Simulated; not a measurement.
**YOF (R-3m):V_O, thermodynamic levels from a 36-atom cell**

Charge states of V_O in YOF (R-3m), set against the band edges. Model: a cell of 36 host atoms with 1 O taken out.

Main program and level: unnamed code; place-levels on PBEsol runs: charge-transition levels and formation energies with image-charge correction and potential alignment at the atomic sites.

## 1. The structure

The cell holds 35 atoms: 12 Y, 11 O and 12 F. Its edges and angles: a = 7.548 Å, b = 11.323 Å, c = 6.641 Å, α = 73.5°, β = 73.5°, γ = 60.0°. It derives from YOF (space group R-3m). Nearest the centre at fractional (0.189, 0.459, 0.865): Y8 at 2.25 Å, Y25 at 2.25 Å, Y2 at 2.25 Å, Y7 at 2.25 Å, F29 at 2.70 Å, F17 at 2.70 Å, F11 at 2.70 Å, O9 at 2.76 Å.

As a file:

```xyz
35
Lattice="-3.7742 6.5371 0.0000 -11.3226 0.0000 0.0000 -1.8871 1.0895 6.2730" Properties=species:S:1:pos:R:3 pbc="T T T"
Y    -1.8871    1.0895    1.4039
Y    -5.6613    3.2685    4.8691
O    -3.7742    2.1790    5.4236
O    -3.7742    2.1790    0.8494
F    -5.6613    3.2685    2.4492
F    -1.8871    1.0895    3.8238
Y    -5.6613    1.0895    1.4039
Y    -9.4355    3.2685    4.8691
O    -7.5484    2.1790    0.8494
F    -9.4355    3.2685    2.4492
F    -5.6613    1.0895    3.8238
Y    -9.4355    1.0895    1.4039
Y   -13.2096    3.2685    4.8691
O   -11.3226    2.1790    5.4236
O   -11.3226    2.1790    0.8494
F   -13.2096    3.2685    2.4492
F    -9.4355    1.0895    3.8238
Y    -3.7742    4.3581    1.4039
Y    -7.5484    6.5371    4.8691
O    -5.6613    5.4476    5.4236
O    -5.6613    5.4476    0.8494
F    -7.5484    6.5371    2.4492
F    -3.7742    4.3581    3.8238
Y    -7.5484    4.3581    1.4039
Y   -11.3226    6.5371    4.8691
O    -9.4355    5.4476    5.4236
O    -9.4355    5.4476    0.8494
F   -11.3226    6.5371    2.4492
F    -7.5484    4.3581    3.8238
Y   -11.3226    4.3581    1.4039
Y   -15.0967    6.5371    4.8691
O   -13.2096    5.4476    5.4236
O   -13.2096    5.4476    0.8494
F   -15.0967    6.5371    2.4492
F   -11.3226    4.3581    3.8238
```

Known beforehand: the electronic dielectric constant, (3.57, 3.57, 3.31), and the static one, (13.25, 13.25, 12.58), computed on the host (DFPT, PBEsol).

The cell's shortest repeat is 6.6 Å.

## 2. What was run first

A transition level is the Fermi level at which two charge states cost the same, so each charge needs its own total energy, at its own relaxed structure.

Each atom starts 0.05 Å or so off its site in a random direction. Forces are taken at the zone centre alone. The cell holds 1 electron more than the neutral one, with a uniform background that keeps it neutral on the whole. The electron count is odd, so at least one spin is unpaired; this run locks the moment at 1 μB.

One state's input; the others differ in charge, spin, start and seed, and in occupations where the table says so.

Contents of qm1_M1.relax/input.yaml:

```yaml
crystal:
  lattice:
    - [-1.8870926, 3.26854026, 0.0]
    - [-3.7741852, 0.0, 0.0]
    - [-1.8870926, 1.08951342, 6.27299346]
  atoms:
    - { symbol: "Y", position: [0.25873487, 0.25873487, 0.22379538] }
    - { symbol: "Y", position: [0.74126513, 0.74126513, 0.77620462] }
    - { symbol: O, position: [0.378469, 0.378469, 0.86459301] }
    - { symbol: O, position: [0.621531, 0.621531, 0.13540699] }
    - { symbol: F, position: [0.86985517, 0.86985517, 0.3904345] }
    - { symbol: F, position: [0.13014483, 0.13014483, 0.6095655] }
  supercell: [2, 3, 1]
  defects: [{ vacancy: 8 }]
total_charge: -1
basis:
  ecutwfc: 420
  xc_grid: 2
hamiltonian:
  xc: pbesol
kpoints:
  mp_grid: { grid: [1, 1, 1] }
magnetization:
  spin_polarized: true
  initial_magnetization: 1
  spin_locking: { lock_magnetization: hard }
scf:
  occupations: { method: fixed }
  max_iter: 80
output:
  forces: true
  charged_corrections:
    epsilon: [3.57, 3.57, 3.31]
    static_epsilon: [13.25, 13.25, 12.58]
relax:
  f_tol: 0.02
  max_steps: 80
  random_displacement: { amplitude: 0.05, seed: 9092 }
checkpoint:
  write: "../qm1_M1.relax.run"
  compress: false
  write_wavefunctions: true
  write_every: 100000
```

The run is started by

```console
> dft run input.yaml --threads 2 --pin off --max-ram 3768MiB --backend cpu --events-out ev --progress --plain --runs-dir out
```

Defect states can disperse in a cell of this size, so the energy is taken again at a 2×2×2 shifted mesh, on the relaxed structure.

The run of this state that the levels use, under PBEsol:

Contents of qm1_M1.point/input.yaml:

```yaml
crystal:
  checkpoint: "../qm1_M1.relax.run"
  host: checkpoint
total_charge: -1
basis:
  ecutwfc: 420
  xc_grid: 2
hamiltonian:
  xc: pbesol
kpoints:
  mp_grid: { grid: [2, 2, 2], shift: [0.5, 0.5, 0.5] }
magnetization:
  spin_polarized: true
  initial_magnetization: 1
  spin_locking: { lock_magnetization: hard }
scf:
  occupations: { method: fermi_dirac, width: 0.01 }
  max_iter: 80
output:
  forces: true
  eigenvalues: true
  charged_corrections:
    epsilon: [3.57, 3.57, 3.31]
    static_epsilon: [13.25, 13.25, 12.58]
    defect_position: [0.189416, 0.459611, 0.863502]
  eigenstates: { localisation: true }
  populations: true
  efg: {}
checkpoint:
  read: "../qm1_M1.relax.run"
  write: "../qm1_M1.point.run"
  compress: false
  write_wavefunctions: false
  write_every: 100000
```

Relaxations under PBEsol at the zone centre alone; times on 2 threads of Arm Neoverse V2, shared host:

```tsv
charge	moment (μB)	occupations	outcome	steps	largest displacement against the far atoms (Å)	time
−1	1	fixed	converged	9	0.11	71 s
0	0	fixed	converged	6	0.10	20 s
+1	1	fixed	converged	8	0.21	61 s
+2	0	fixed	converged	8	0.59	27 s
```

Single points under PBEsol at a 2×2×2 shifted mesh; times on 2 threads of Arm Neoverse V2, shared host:

```tsv
charge	moment (μB)	occupations	outcome	time
−1	1	fermi-dirac	converged	1.9 min
0	0	fermi-dirac	converged	46 s
+1	1	fermi-dirac	converged	97 s
+2	0	fermi-dirac	converged	44 s
```

Distances (Å) from the ideal centre to the nearest atoms after relaxation with PBEsol:

```tsv
charge	moment (μB)	1.	2.	3.	4.	5.	6.
−1	1	Y 2.19	Y 2.23	Y 2.23	Y 2.26	F 2.62	F 2.65
0	0	Y 2.27	Y 2.27	Y 2.28	Y 2.29	F 2.61	F 2.64
+1	1	Y 2.34	Y 2.34	Y 2.35	Y 2.41	F 2.49	F 2.50
+2	0	F 2.12	F 2.31	F 2.34	Y 2.44	Y 2.44	Y 2.45
```

## 3. place-levels, PBEsol

A charged cell interacts with its images and the background, and its potential has another zero than the host's. place-levels removes the first by a point-charge model, screened by the static dielectric constant since the ions have relaxed around the charge, and the second by comparing potentials at atoms far from the defect.

The host is a run of the defect-free crystal in the same cutoffs, grids and k-points, so that basis and sampling errors cancel in part in the differences. The host is run in a cell of 18 atoms on a matching mesh. Its band edges are searched through the zone by a band path, so the gap is smaller than, or equal to, that on the mesh. Chemical potentials are energies per atom of O (O2 molecule), run with the same functional and cutoff.

Contents of levels.point.yaml:

```yaml
host:
  run: host.point.run
states: [qm1_M1.point.run, q0.point.run, qp1_M1.point.run, qp2.point.run]
geometry_from:
  qm1_M1.point.run: qm1_M1.relax.run
  q0.point.run: q0.relax.run
  qp1_M1.point.run: qp1_M1.relax.run
  qp2.point.run: qp2.relax.run
  host.point.run: host.relax.run
chemical_potentials:
  O:
    energy: -558.282649
    dataset: "<sha256 of the dataset>"
```

The run is started by

```console
> dft place-levels levels.point.yaml -- --threads 2 --pin off --max-ram 3768MiB
```

Output:

```text
[... repeated set-up lines and file paths are left out, and long positions are rounded to six places ...]
(+2/+1) 3.401 eV above the valence edge, 1.545 eV under the conduction edge
(+1/0) 3.718 eV above the valence edge, 1.227 eV under the conduction edge
(0/-1) 4.850 eV above the valence edge, 0.095 eV under the conduction edge
formation energy of charge +2: -0.257 eV with the Fermi level at the valence edge
formation energy of charge +1: +3.143 eV with the Fermi level at the valence edge
formation energy of charge 0: +6.861 eV with the Fermi level at the valence edge
formation energy of charge -1: +11.711 eV with the Fermi level at the valence edge
  edges by pbesol, gap 4.945 eV; the host is sampled to repeats of 17.04 Å
  the defect's cells are sampled to repeats of 17.04 Å, like sampling
  charge +2: -61412.5490 eV with its correction of +0.118 eV, at epsilon [13.25, 13.25, 12.58], aligned at sites: -0.3324 eV, mean over 25 atomic sites at or beyond 3.32 Å from the host's site at [0.1903, 0.4588, 0.8644] by the defect at [0.1894, 0.4596, [...]
  charge +1: -61400.8364 eV with its correction of -0.054 eV, at epsilon [13.25, 13.25, 12.58], aligned at sites: -0.2492 eV, mean over 25 atomic sites at or beyond 3.32 Å from the host's site at [0.1903, 0.4588, 0.8644] by the defect at [0.1894, 0.4596, [...]
  charge 0: +0.000 eV for its dipole among its images, +0.020 omitted
  charge -1: -61375.6445 eV with its correction of +0.368 eV, at epsilon [13.25, 13.25, 12.58], aligned at sites: -0.1721 eV, mean over 25 atomic sites at or beyond 3.32 Å from the host's site at [0.1903, 0.4588, 0.8644] by the defect at [0.1894, 0.4596, [...]
  of states[3] (qp2.point.run): how wide its charge is, is not read beside other atoms or cores, and a band state would take no correction. [...]
  of states[2] (qp1_M1.point.run): how wide its charge is, is not read beside other atoms or cores, and a band state would take no correction. [...]
  of states[1] (q0.point.run): its displacements don't fall off away from the defect: farther atoms stand 0.03 Å off the host's places. [...]
  of states[0] (qm1_M1.point.run): how wide its charge is, is not read beside other atoms or cores, and a band state would take no correction. [...]
```

It took 0.2 s on 2 threads of Arm Neoverse V2, shared host.

Levels between the charges placed, in eV above the valence top:

```tsv
	gap (eV)	(+2/+1)	(+1/0)	(0/−1)
PBEsol	4.95	3.40	3.72	4.85
```

Corrections by state:

```tsv
charge	moment (μB)	image terms and alignment (eV)	band filling (eV)	ε used	over the lowest of its charge, as the program ranks them, band filling apart (eV)
+2	0.0	0.118	-	principal values (12.58, 13.25, 13.25)	0.000
+1	1.0	-0.054	-	principal values (12.58, 13.25, 13.25)	0.000
0	0.0	0.000	-	-	0.000
−1	1.0	0.368	-	principal values (12.58, 13.25, 13.25)	0.000
```

From the program's caveats on the states, each cut to its opening words:

- charge +2, +1 (1 μB), −1 (1 μB): how wide its charge is, is not read beside other atoms or cores, and a band state would take no correction
- charge +2: its displacements don't fall off away from the defect: farther atoms stand 0.045 Å off the host's places
- charge +1 (1 μB): its displacements don't fall off away from the defect: farther atoms stand 0.018 Å off the host's places
- charge 0: its displacements don't fall off away from the defect: farther atoms stand 0.03 Å off the host's places
- charge −1 (1 μB): its alignment with the host at atomic sites is doubtful: the mean over the far sites moves by -0.0671 eV from their farther parts to their nearer, more than [...]
- charge −1 (1 μB): the host's ions (past the first shell or, of a walk that freed a part, those that it held) aren't shown at rest: they stand up to 0.117 Å off their sites, 0.60 [...]
- charge −1 (1 μB): its displacements don't fall off away from the defect: farther atoms stand 0.031 Å off the host's places

Chemical potentials of the elements' reference phases, run alike. Formation energy by charge state (elemental references; gap 4.95 eV):

```tsv
charge	at valence top (eV)	at conduction bottom (eV)	correction included (eV)
+2	-0.26	9.63	0.12
+1	3.14	8.09	-0.05
0	6.86	6.86	0.00
−1	11.71	6.77	0.37
```

(Fermi level (eV), lowest formation energy (eV)): (0.00, -0.26), (0.45, 0.64), (0.90, 1.54), (1.35, 2.44), (1.80, 3.34), (2.25, 4.23), (2.70, 5.14), (3.15, 6.04), (3.60, 6.74), (4.05, 6.86), (4.50, 6.86), (4.95, 6.77)

Transition levels lie at 3.40 eV (+2/+1), 3.72 eV (+1/0) and 4.85 eV (0/−1) above the valence top. The formation energy turns negative for some Fermi levels (elemental references), which would push the Fermi level away from there.

## 4. The same at the relaxations' own k-points

The relaxations' own energies give the levels at their sampling, for comparison.

Contents of levels.relax_mesh.yaml:

```yaml
host:
  run: host.relax.run
states: [qm1_M1.relax.run, q0.relax.run, qp1_M1.relax.run, qp2.relax.run]
chemical_potentials:
  O:
    energy: -558.282649
    dataset: "<sha256 of the dataset>"
```

The run is started by

```console
> dft place-levels levels.relax_mesh.yaml -- --threads 2 --pin off --max-ram 3768MiB
```

Output:

```text
(+2/+1) 3.237 eV above the valence edge, 1.679 eV under the conduction edge
(+1/0) 3.457 eV above the valence edge, 1.460 eV under the conduction edge
(0/-1) 4.804 eV above the valence edge, 0.112 eV under the conduction edge
formation energy of charge +2: -0.313 eV with the Fermi level at the valence edge
formation energy of charge +1: +2.924 eV with the Fermi level at the valence edge
formation energy of charge 0: +6.381 eV with the Fermi level at the valence edge
formation energy of charge -1: +11.185 eV with the Fermi level at the valence edge
  edges by pbesol, gap 4.916 eV; the host is sampled to repeats of 6.64 Å
[... the lines on each state left out ...]
```

The job ended after 0.11 s (2 threads).

Levels between neighbouring charges, in eV above the valence top:

```tsv
	gap (eV)	(+2/+1)	(+1/0)	(0/−1)
the zone centre alone	4.92	3.24	3.46	4.80
a 2×2×2 shifted mesh	4.95	3.40	3.72	4.85
```

Going from the zone centre alone to a 2×2×2 shifted mesh moves the levels that carry no band-filling term by up to 0.26 eV and formation energies against the elements by up to 0.53 eV.

## 5. Outcome

| Item | Value |
| --- | --- |
| gap of the host | 4.95 eV (PBEsol) |
| level (plus 2/plus 1) | 3.40 eV above the valence top |
| level (plus 1/0) | 3.72 eV above the valence top |
| level (0/minus 1) | 4.85 eV above the valence top |
| lowest of the charges placed, just above the valence top (0.02 eV) | +2 |
| lowest of the charges placed, just below the conduction bottom (0.02 eV) | −1 |
| lowest formation energy at mid-gap of the charges run, elemental references | 4.69 eV |

**Reading.** Of the charges placed (−1, 0, +1 and +2), the lowest changes at 3.40 eV (+2/+1), 3.72 eV (+1/0) and 4.85 eV (0/−1) above the valence top, in a gap of 4.95 eV. (0/−1) lies nearer to a band edge than the share of the finite-size correction in it (0.37 eV), and that correction holds for a localised charge alone. (0/−1) lies 0.10 eV from a band edge, less than the doubt on such levels. Charges above +2 and below −1 were not placed, so these runs say nothing of levels that involve them. States placed: +2 at 0 μB; +1 at 1 μB; 0 at 0 μB; −1 at 1 μB. Other spin states or structures, where not listed, weren't placed. Going from the zone centre alone to a 2×2×2 shifted mesh moves the levels that carry no band-filling term by up to 0.26 eV and formation energies against the elements by up to 0.53 eV. The program doubts the alignment of potentials for at least one state, a sign that the cell is small. What this leaves open: the images are only 6.6 Å apart; PBEsol makes the gap too small and tends to spread out bound carriers; where a gas molecule sets a chemical potential or the host's formation energy, its binding is uncorrected; force components of up to 0.27 eV/Å remain in a run at the final settings.

[Logs are printed without paths, hosts, clocks, repeated set-up lines and the standing remarks that a program may print on its own settings, such as how far it seeks lower states.]

[Hosts, paths, dates, database ids (printed as entryN), source tags and the programs' standing remarks are cut or masked in the printed files.]

[Where a table of states has a column of steps, it counts the stored structures, which are thinned; the runs took as many ionic steps or more.]

[A defect's name tells the site on which it was built; relaxed atoms can leave that site.]

[For some hosts the program warned that the k-mesh of the response run may be too coarse for force constants and the static dielectric constant; such warnings are not shown here.]
